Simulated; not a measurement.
**LiF (Fm-3m): V_F, q = +1**

Wanted: the geometry of V_F at charge +1 in LiF (Fm-3m), and the states that it brings. We take a cell of 54 host atoms with 1 F taken out.

Calculated with an electronic-structure code; plane-wave PAW DFT, PBEsol; relaxation and single points of a defect supercell at fixed charge in a uniform background.

### Step 1. The structure

The cell holds 53 atoms: 27 Li and 26 F. Cell: a = 8.627 Å, b = 8.627 Å, c = 8.627 Å, α = 60.0°, β = 60.0°, γ = 60.0°. It derives from LiF (space group Fm-3m). Nearest the centre at fractional (0.500, 0.500, 0.500): Li46 at 2.03 Å, Li50 at 2.03 Å, Li34 at 2.03 Å, Li28 at 2.03 Å, Li44 at 2.03 Å, Li32 at 2.03 Å, F29 at 2.88 Å, F12 at 2.88 Å. The cell carries charge +1.

Coordinates:

```xyz
53
Lattice="0.0000 6.1000 6.1000 6.1000 0.0000 6.1000 6.1000 6.1000 0.0000" Properties=species:S:1:pos:R:3 pbc="T T T"
Li    0.0000    0.0000    0.0000
F     2.0333    2.0333    2.0333
Li    2.0333    2.0333    0.0000
F     4.0667    4.0667    2.0333
Li    4.0667    4.0667    0.0000
F     6.1000    6.1000    2.0333
Li    2.0333    0.0000    2.0333
F     4.0667    2.0333    4.0667
Li    4.0667    2.0333    2.0333
F     6.1000    4.0667    4.0667
Li    6.1000    4.0667    2.0333
F     8.1334    6.1000    4.0667
Li    4.0667    0.0000    4.0667
F     6.1000    2.0333    6.1000
Li    6.1000    2.0333    4.0667
F     8.1334    4.0667    6.1000
Li    8.1334    4.0667    4.0667
F    10.1667    6.1000    6.1000
Li    0.0000    2.0333    2.0333
F     2.0333    4.0667    4.0667
Li    2.0333    4.0667    2.0333
F     4.0667    6.1000    4.0667
Li    4.0667    6.1000    2.0333
F     6.1000    8.1334    4.0667
Li    2.0333    2.0333    4.0667
F     4.0667    4.0667    6.1000
Li    4.0667    4.0667    4.0667
Li    6.1000    6.1000    4.0667
F     8.1334    8.1334    6.1000
Li    4.0667    2.0333    6.1000
F     6.1000    4.0667    8.1334
Li    6.1000    4.0667    6.1000
F     8.1334    6.1000    8.1334
Li    8.1334    6.1000    6.1000
F    10.1667    8.1334    8.1334
Li    0.0000    4.0667    4.0667
F     2.0333    6.1000    6.1000
Li    2.0333    6.1000    4.0667
F     4.0667    8.1334    6.1000
Li    4.0667    8.1334    4.0667
F     6.1000   10.1667    6.1000
Li    2.0333    4.0667    6.1000
F     4.0667    6.1000    8.1334
Li    4.0667    6.1000    6.1000
F     6.1000    8.1334    8.1334
Li    6.1000    8.1334    6.1000
F     8.1334   10.1667    8.1334
Li    4.0667    4.0667    8.1334
F     6.1000    6.1000   10.1667
Li    6.1000    6.1000    8.1334
F     8.1334    8.1334   10.1667
Li    8.1334    8.1334    8.1334
F    10.1667   10.1667   10.1667
```

Screening for the image-charge correction: ε∞ = 2.09, ε0 = 9.46, from a response run on this crystal (DFPT, PBEsol) at that run's own cell.

The relaxed host is scaled by +1.5 % along all axes; the dielectric constants are those of the unstrained host.

The cell's shortest repeat is 8.6 Å.

### Step 2. Relaxation, PBEsol

Each atom starts 0.05 Å or so off its site in a random direction: a symmetric start keeps its symmetry, and would miss off-centre moves and Jahn–Teller distortions. Forces are taken at one point at (¼, ¼, ¼). The cell holds 1 electron fewer than the neutral one, with a uniform background that keeps it neutral on the whole.

qp1.relax/input.yaml

```yaml
crystal:
  lattice:
    - [0.0, 2.03334326, 2.03334326]
    - [2.03334326, 0.0, 2.03334326]
    - [2.03334326, 2.03334326, 0.0]
  atoms:
    - { symbol: Li, position: [0.0, 0.0, 0.0] }
    - { symbol: F, position: [0.5, 0.5, 0.5] }
  supercell: [3, 3, 3]
  defects: [{ vacancy: 27 }]
total_charge: 1
basis:
  ecutwfc: 420
  xc_grid: 2
hamiltonian:
  xc: pbesol
  pseudopotentials: { kind: paw, paw: { folder: soft_1 }, xc_functional: pbe }
kpoints:
  mp_grid: { grid: [1, 1, 1], shift: [0.25, 0.25, 0.25] }
scf:
  occupations: { method: fixed }
  max_iter: 80
output:
  forces: true
  charged_corrections: { epsilon: 2.09, static_epsilon: 9.46 }
relax:
  f_tol: 0.02
  max_steps: 80
  random_displacement: { amplitude: 0.05, seed: 5096 }
checkpoint:
  write: "../qp1.relax.run"
  compress: false
  write_wavefunctions: true
  write_every: 100000
```

The run is started by

```
> dft run input.yaml --threads 4 --pin off --max-ram 7536MiB --backend cpu --events-out ev --progress --plain --runs-dir out
```

Numbers of over 12 decimals in the logs are rounded to 6 here.

The program printed:

```text
[... repeated set-up lines and file paths are left out, and long positions are rounded to six places ...]
Engine: dft, x86_64-unknown-linux-gnu
Pseudopotentials: kind: paw
Pseudopotential: Li, paw, valence charge 3, recommended cutoff 420 eV (normal), soft_1/Li.paw
Pseudopotential: F, paw, valence charge 7, recommended cutoff 420 eV (normal), soft_1/F.paw
Functional definition: PBEsol
  exchange = pbesol_x
  correlation = pbesol_c
Crystal: 53 atoms, lattice volume = 453.969 Å³
Basis set: ecut = 420 eV, 8801 PW (Γ), exchange–correlation on 120×120×120 points (8 copies of the dense FFT grid, shifted against one another)
Bands: 184, of which v1, the nominal top of the filled ones, is band 131 counted from 1 (130 counted from 0)
Symmetry: 1 space group operations
k-points: 1
Non-local potential: Li, projectors of the file, l = 0: 3, l = 1: 2, l = 2: 1
Non-local potential: F, projectors of the file, l = 0: 2, l = 1: 2, l = 2: 1
PAW form: soft (Blöchl's): semilocal exchange-correlation on the pseudo side does not see the compensation charge
PAW frozen core: F, regenerated for the run's functional, and the local potential with it (the file was generated under x = pbe(κ = 0.804, μ = 0.219515), c = pbe(β = 0.066725))
PAW one-centre angular grid: Li, 110 points (default); XC on 64 Gauss nodes
PAW one-centre angular grid: F, 110 points (default); XC on 64 Gauss nodes
Initial density: superposition of atomic densities (chi_scale 0.1, normalization cell, long waves kept (reshape's long-wave potential 0.30 eV rms))
Initial wavefunctions: pseudopotential atomic-orbital guess
Functional: x = pbesol(κ = 0.804, μ = 0.123457), c = pbesol(β = 0.046)
SCF iter   1: F=—  HF=-26374.708750 eV  |F-HF|=—  |Δ(HF+E_count)|=         —  Δρ=6.11e-2  dr2=9.52e0  ethr=3.10e-3  ⟨swp⟩=4.0  Hψ=555  notcnv=0  defer=50
preconditioner: auto → Resta (q_TF=auto, 2.489 Å⁻¹)  ε∞=2.8  [insulator: Δε(μ)=4.759 eV  Ē_g=18.961 eV  n_scr=112 (ndim 8)  ℏωp=25.1 eV  f_vac=0.000  ε∞_Penn≈2.8]
SCF iter   2: F=—  HF=-26376.686407 eV  |F-HF|=—  |Δ(HF+E_count)|=    1.98e0  Δρ=3.40e-2  dr2=3.11e0  ethr=3.10e-3  ⟨swp⟩=3.0  Hψ=275  notcnv=0  defer=48
SCF iter   3: F=—  HF=-26377.641438 eV  |F-HF|=—  |Δ(HF+E_count)|=   9.55e-1  Δρ=1.72e-2  dr2=7.31e-1  ethr=1.19e-3  ⟨swp⟩=2.0  Hψ=218  notcnv=0  defer=51
SCF iter   4: F=—  HF=-26377.505037 eV  |F-HF|=—  |Δ(HF+E_count)|=   1.36e-1  Δρ=2.23e-3  dr2=1.77e-2  ethr=2.79e-4  ⟨swp⟩=2.0  Hψ=238  notcnv=0  defer=51
SCF iter   5: F=—  HF=-26377.525834 eV  |F-HF|=—  |Δ(HF+E_count)|=   2.08e-2  Δρ=9.36e-4  dr2=2.56e-3  ethr=6.74e-6  ⟨swp⟩=3.0  Hψ=270  notcnv=0  defer=51
SCF iter   6: F=—  HF=-26377.526278 eV  |F-HF|=—  |Δ(HF+E_count)|=   4.43e-4  Δρ=3.31e-4  dr2=4.35e-4  ethr=9.78e-7  ⟨swp⟩=2.0  Hψ=287  notcnv=0  defer=51
SCF iter   7: F=—  HF=-26377.526593 eV  |F-HF|=—  |Δ(HF+E_count)|=   3.15e-4  Δρ=7.51e-5  dr2=5.04e-5  ethr=1.66e-7  ⟨swp⟩=3.0  Hψ=217  notcnv=0  defer=51
SCF iter   8: F=-26377.526689 eV  HF=-26377.526687 eV  |F-HF|=1.63e-6  |Δ(HF+E_count)|=   9.46e-5  Δρ=3.16e-5  dr2=4.00e-6  ethr=3.82e-9  ⟨swp⟩=4.0  Hψ=453  notcnv=0
SCF 1 converged in 8 iterations: F = -26377.526689 eV  dr2 = 4.00e-6
  greatest PAW one-centre occupation: 1.000 electrons in one spin orbital (limit 2), on the Li atom at site 14 (counted from 0), in its partial waves of l = 0
relax step   1: F+E_penalty+E_count = -26377.52668911 eV  Δ(F+E_penalty+E_count) = +0.000e0 eV  max|allowed force component| = 1.647e0 eV/Å  Δτ_max = 0.0000 Å  (8 SCF iters, dr2 threshold 1.00e-5 eV, accepted)
[... the SCF cycles and remarks between the steps are left out from here to the last step ...]
relax step   2: F+E_penalty+E_count = -26378.68301767 eV  Δ(F+E_penalty+E_count) = -1.156e0 eV  max|allowed force component| = 5.163e-1 eV/Å  Δτ_max = 0.1955 Å  (6 SCF iters, dr2 threshold 1.00e-4 eV, accepted)
relax step   3: F+E_penalty+E_count = -26378.89447444 eV  Δ(F+E_penalty+E_count) = -2.115e-1 eV  max|allowed force component| = 2.402e-2 eV/Å  Δτ_max = 0.0681 Å  (6 SCF iters, dr2 threshold 1.67e-5 eV, accepted)
relax step   4: F+E_penalty+E_count = -26378.89447587 eV  Δ(F+E_penalty+E_count) = -1.422e-6 eV  max|allowed force component| = 2.395e-2 eV/Å  Δτ_max = 0.0000 Å  (3 SCF iters, accepted)
SCF iter   1: F=—  HF=-26378.894733 eV  |F-HF|=—  |Δ(HF+E_count)|=         —  Δρ=5.29e-4  dr2=6.36e-4  ethr=2.05e-6  ⟨swp⟩=5.0  Hψ=318  notcnv=0  defer=51
SCF iter   2: F=—  HF=-26378.894848 eV  |F-HF|=—  |Δ(HF+E_count)|=   1.16e-4  Δρ=2.78e-4  dr2=1.99e-4  ethr=2.43e-7  ⟨swp⟩=1.0  Hψ=192  notcnv=0  defer=47
SCF iter   3: F=—  HF=-26378.894905 eV  |F-HF|=—  |Δ(HF+E_count)|=   5.68e-5  Δρ=3.96e-5  dr2=4.09e-6  ethr=7.61e-8  ⟨swp⟩=2.0  Hψ=270  notcnv=0  defer=44
SCF iter   4: F=—  HF=-26378.895017 eV  |F-HF|=—  |Δ(HF+E_count)|=   1.12e-4  Δρ=1.83e-5  dr2=8.38e-7  ethr=1.56e-9  ⟨swp⟩=2.0  Hψ=265  notcnv=0  defer=44
SCF iter   5: F=—  HF=-26378.895017 eV  |F-HF|=—  |Δ(HF+E_count)|=   1.96e-7  Δρ=6.71e-6  dr2=1.22e-7  ethr=3.20e-10  ⟨swp⟩=2.0  Hψ=218  notcnv=0  defer=44
SCF iter   6: F=-26378.895017 eV  HF=-26378.895017 eV  |F-HF|=5.57e-9  |Δ(HF+E_count)|=   5.72e-8  Δρ=2.32e-6  dr2=1.39e-8  ethr=3.82e-11  ⟨swp⟩=3.0  Hψ=450  notcnv=0
SCF 5 converged in 6 iterations: F = -26378.895017 eV  dr2 = 1.39e-8
relax step   5: F+E_penalty+E_count = -26378.89501742 eV  Δ(F+E_penalty+E_count) = -5.416e-4 eV  max|allowed force component| = 9.245e-4 eV/Å  Δτ_max = 0.0044 Å  (6 SCF iters, accepted)
NSCF: frozen V_eff on 1 k-points
the band table was solved once a step of the walk had ended and its energy, with any forces and stress, was formed, with the checks that follow a solve (892 applications of the Hamiltonian). They found nothing against the state; [...]
SCF converged after 6 iterations
Free energy (F): -26378.895017 eV
Harris-Foulkes:  -26378.895017 eV  (|F-HF|=5.57e-9)
Internal energy: -26378.895017 eV  (E = F + TS)
E sigma→0 (E₀):  -26378.895017 eV
Fermi energy:    0.484960 eV
--- Per-component energies (eV) ---
  E_band       = -3217.097649
  E_kinetic    = 5601.259751
  E_local      = -17912.372419  (includes V_loc(G=0)·N_el)
  E_nonlocal   = 1747.632519
  E_hartree    = 6281.294879
  E_xc         = -2229.972837
  E_vxc        = -2880.341402  (∫ρ·V_xc dr)
  E_paw        = -5762.599879  (= ΣΔE_a)
  E_vpaw       = -2335.887180  (= ΣTr[D̂ρ^β])
  E_aug_tail   = 0.026797  (compensation charges beyond the density's cutoff)
  E_ewald      = -14105.267338
  E_core_change = 1.103509  (= ΣΔE_core)
  E_smearing   = -0.000000  (= −TS)
  E_closure    = -0.000000  (closes the sum)
  E_deformation_potential = 14.894411  (in the stress; not in F)
  Σ components = -26378.895017   (vs F -26378.895017, Δ=0.00e0)
--- Forces (eV/Å), atoms counted from 1 ---
  atom   1  Li     0.00012999     0.00008458     0.00001195
  atom   2  F     -0.00011721     0.00032717     0.00005280
  [... 9 atoms left out ...]
  atom  12  F     -0.00066703    -0.00000767     0.00082612
  [... 3 atoms left out ...]
  atom  16  F     -0.00042383     0.00037651     0.00001515
  [... 11 atoms left out ...]
  atom  28  Li    -0.00010348    -0.00025057     0.00049293
  atom  29  F     -0.00048606    -0.00028309     0.00013897
  [... 1 atom left out ...]
  atom  31  F     -0.00010752     0.00019996    -0.00016599
  atom  32  Li    -0.00020823     0.00070266    -0.00010117
  [... 1 atom left out ...]
  atom  34  Li    -0.00040783     0.00012098     0.00010443
  [... 9 atoms left out ...]
  atom  44  Li     0.00035683    -0.00029629     0.00000297
  [... 1 atom left out ...]
  atom  46  Li     0.00037829    -0.00051218     0.00045384
  [... 3 atoms left out ...]
  atom  50  Li     0.00008079     0.00021829    -0.00065739
  [... 3 atoms left out ...]
  max |Σ_I F_I| component: 2.94e-5 eV/Å
--- Charged-cell corrections in eV (Makov–Payne, q = +1.000 e, ε = 9.460) ---
  F (periodic)     = -26378.895017  (uncorrected; the corrections below are reported, never added to it)
  E_corr1          = +0.286019  (monopole, q²α_M/2εL)
  F Makov-Payne    = -26378.608998  (F + E_corr1; no measured alignment; for a localised charge, not one spread in a band: unchecked)
  no potential alignment in this run, which stands beside a crystal: run the host's input off dft write-host-input, and read the two finished runs by dft place-levels (neither reads a slab, a wire or a sheet, whose cell leaves a vacuum)
--- Band table (eV) ---
  k-point 0: bands = ["-39.8550", "-39.8473", "-39.8461", "-39.8460", [... 176 left out ...] "17.6153", "17.8020", "17.8022", "17.9664"]
--- Relaxed structure (5 steps of the walk, 5 accepted, 0 SCFs on fresh bases) ---
  F+E_penalty+E_count = -26378.89501742 eV   max|allowed force component| = 9.245e-4 eV/Å
  atoms:
    - { symbol: Li, position: [-0.000392, -4.852346201360917e-5, 0.000967] }
    - { symbol: F, position: [0.165851, 0.166203, 0.167223] }
    [... 9 atoms left out ...]
    - { symbol: F, position: [0.172944, 0.499947, 0.827633] }
    [... 3 atoms left out ...]
    - { symbol: F, position: [0.172976, 0.826580, 0.500986] }
    [... 11 atoms left out ...]
    - { symbol: Li, position: [0.315421, 0.315779, 0.685073] }
    - { symbol: F, position: [0.499585, 0.499944, 0.827443] }
    [... 1 atom left out ...]
    - { symbol: F, position: [0.499601, 0.826577, 0.174358] }
    - { symbol: Li, position: [0.315405, 0.684060, 0.316802] }
    [... 1 atom left out ...]
    - { symbol: Li, position: [0.315504, 0.684129, 0.685158] }
    [... 9 atoms left out ...]
    - { symbol: Li, position: [0.683708, 0.315766, 0.316805] }
    [... 1 atom left out ...]
    - { symbol: Li, position: [0.683784, 0.315832, 0.685156] }
    [... 3 atoms left out ...]
    - { symbol: Li, position: [0.683794, 0.684135, 0.316876] }
    [... 3 atoms left out ...]
```

Elapsed: 6.4 s, on 4 threads of AMD EPYC 9R45 (Zen 5), shared host; peak memory 0.85 GiB; 21 s of CPU time.

Relaxation path:

```
step  energy less that of the first step (eV)  largest force component (eV/Å)
   1                                   0.0000                          1.6472
   2                                  -1.1563                          0.5163
   3                                  -1.3678                          0.0240
   4                                  -1.3678                          0.0239
   5                                  -1.3683                          0.0009
```

The atoms that moved most (Å, from the sites as typed, ahead of the random displacement, the mean shift of all atoms taken out):

| atom | dx | dy | dz | length |
| --- | --- | --- | --- | --- |
| Li32 | 0.000 | -0.214 | -0.001 | 0.214 |
| Li50 | 0.001 | 0.001 | 0.214 | 0.214 |
| Li46 | 0.000 | 0.214 | 0.000 | 0.214 |
| Li34 | 0.214 | 0.001 | 0.000 | 0.214 |
| Li28 | 0.000 | -0.001 | -0.214 | 0.214 |
| Li44 | -0.214 | 0.000 | -0.001 | 0.214 |
| F22 | 0.042 | 0.000 | 0.042 | 0.059 |
| F29 | -0.042 | -0.042 | 0.000 | 0.059 |

The largest force component ends at 0.0009 eV/Å, within the tolerance of 0.02 eV/Å. The energy fell by 1.37 eV, counted from the randomly displaced start.

The atoms nearest to the centre after the run:

| atom | distance (Å) |
| --- | --- |
| Li44 | 2.241 |
| Li32 | 2.244 |
| Li50 | 2.244 |
| Li28 | 2.250 |
| Li46 | 2.251 |
| Li34 | 2.253 |
| F26 | 2.810 |
| F43 | 2.812 |
| F31 | 2.813 |
| F22 | 2.814 |
| F10 | 2.816 |
| F39 | 2.816 |
| F45 | 2.817 |
| F33 | 2.819 |
| F16 | 2.819 |
| F24 | 2.822 |

(Part 1 of 2 ends here.)

[Logs are printed without paths, hosts, clocks, repeated set-up lines and the standing remarks that a program may print on its own settings, such as how far it seeks lower states.]

[Hosts, paths, dates, database ids (printed as entryN), source tags and the programs' standing remarks are cut or masked in the printed files.]

[A defect's name tells the site on which it was built; relaxed atoms can leave that site.]

[For some hosts the program warned that the k-mesh of the response run may be too coarse for force constants and the static dielectric constant; such warnings are not shown here.]
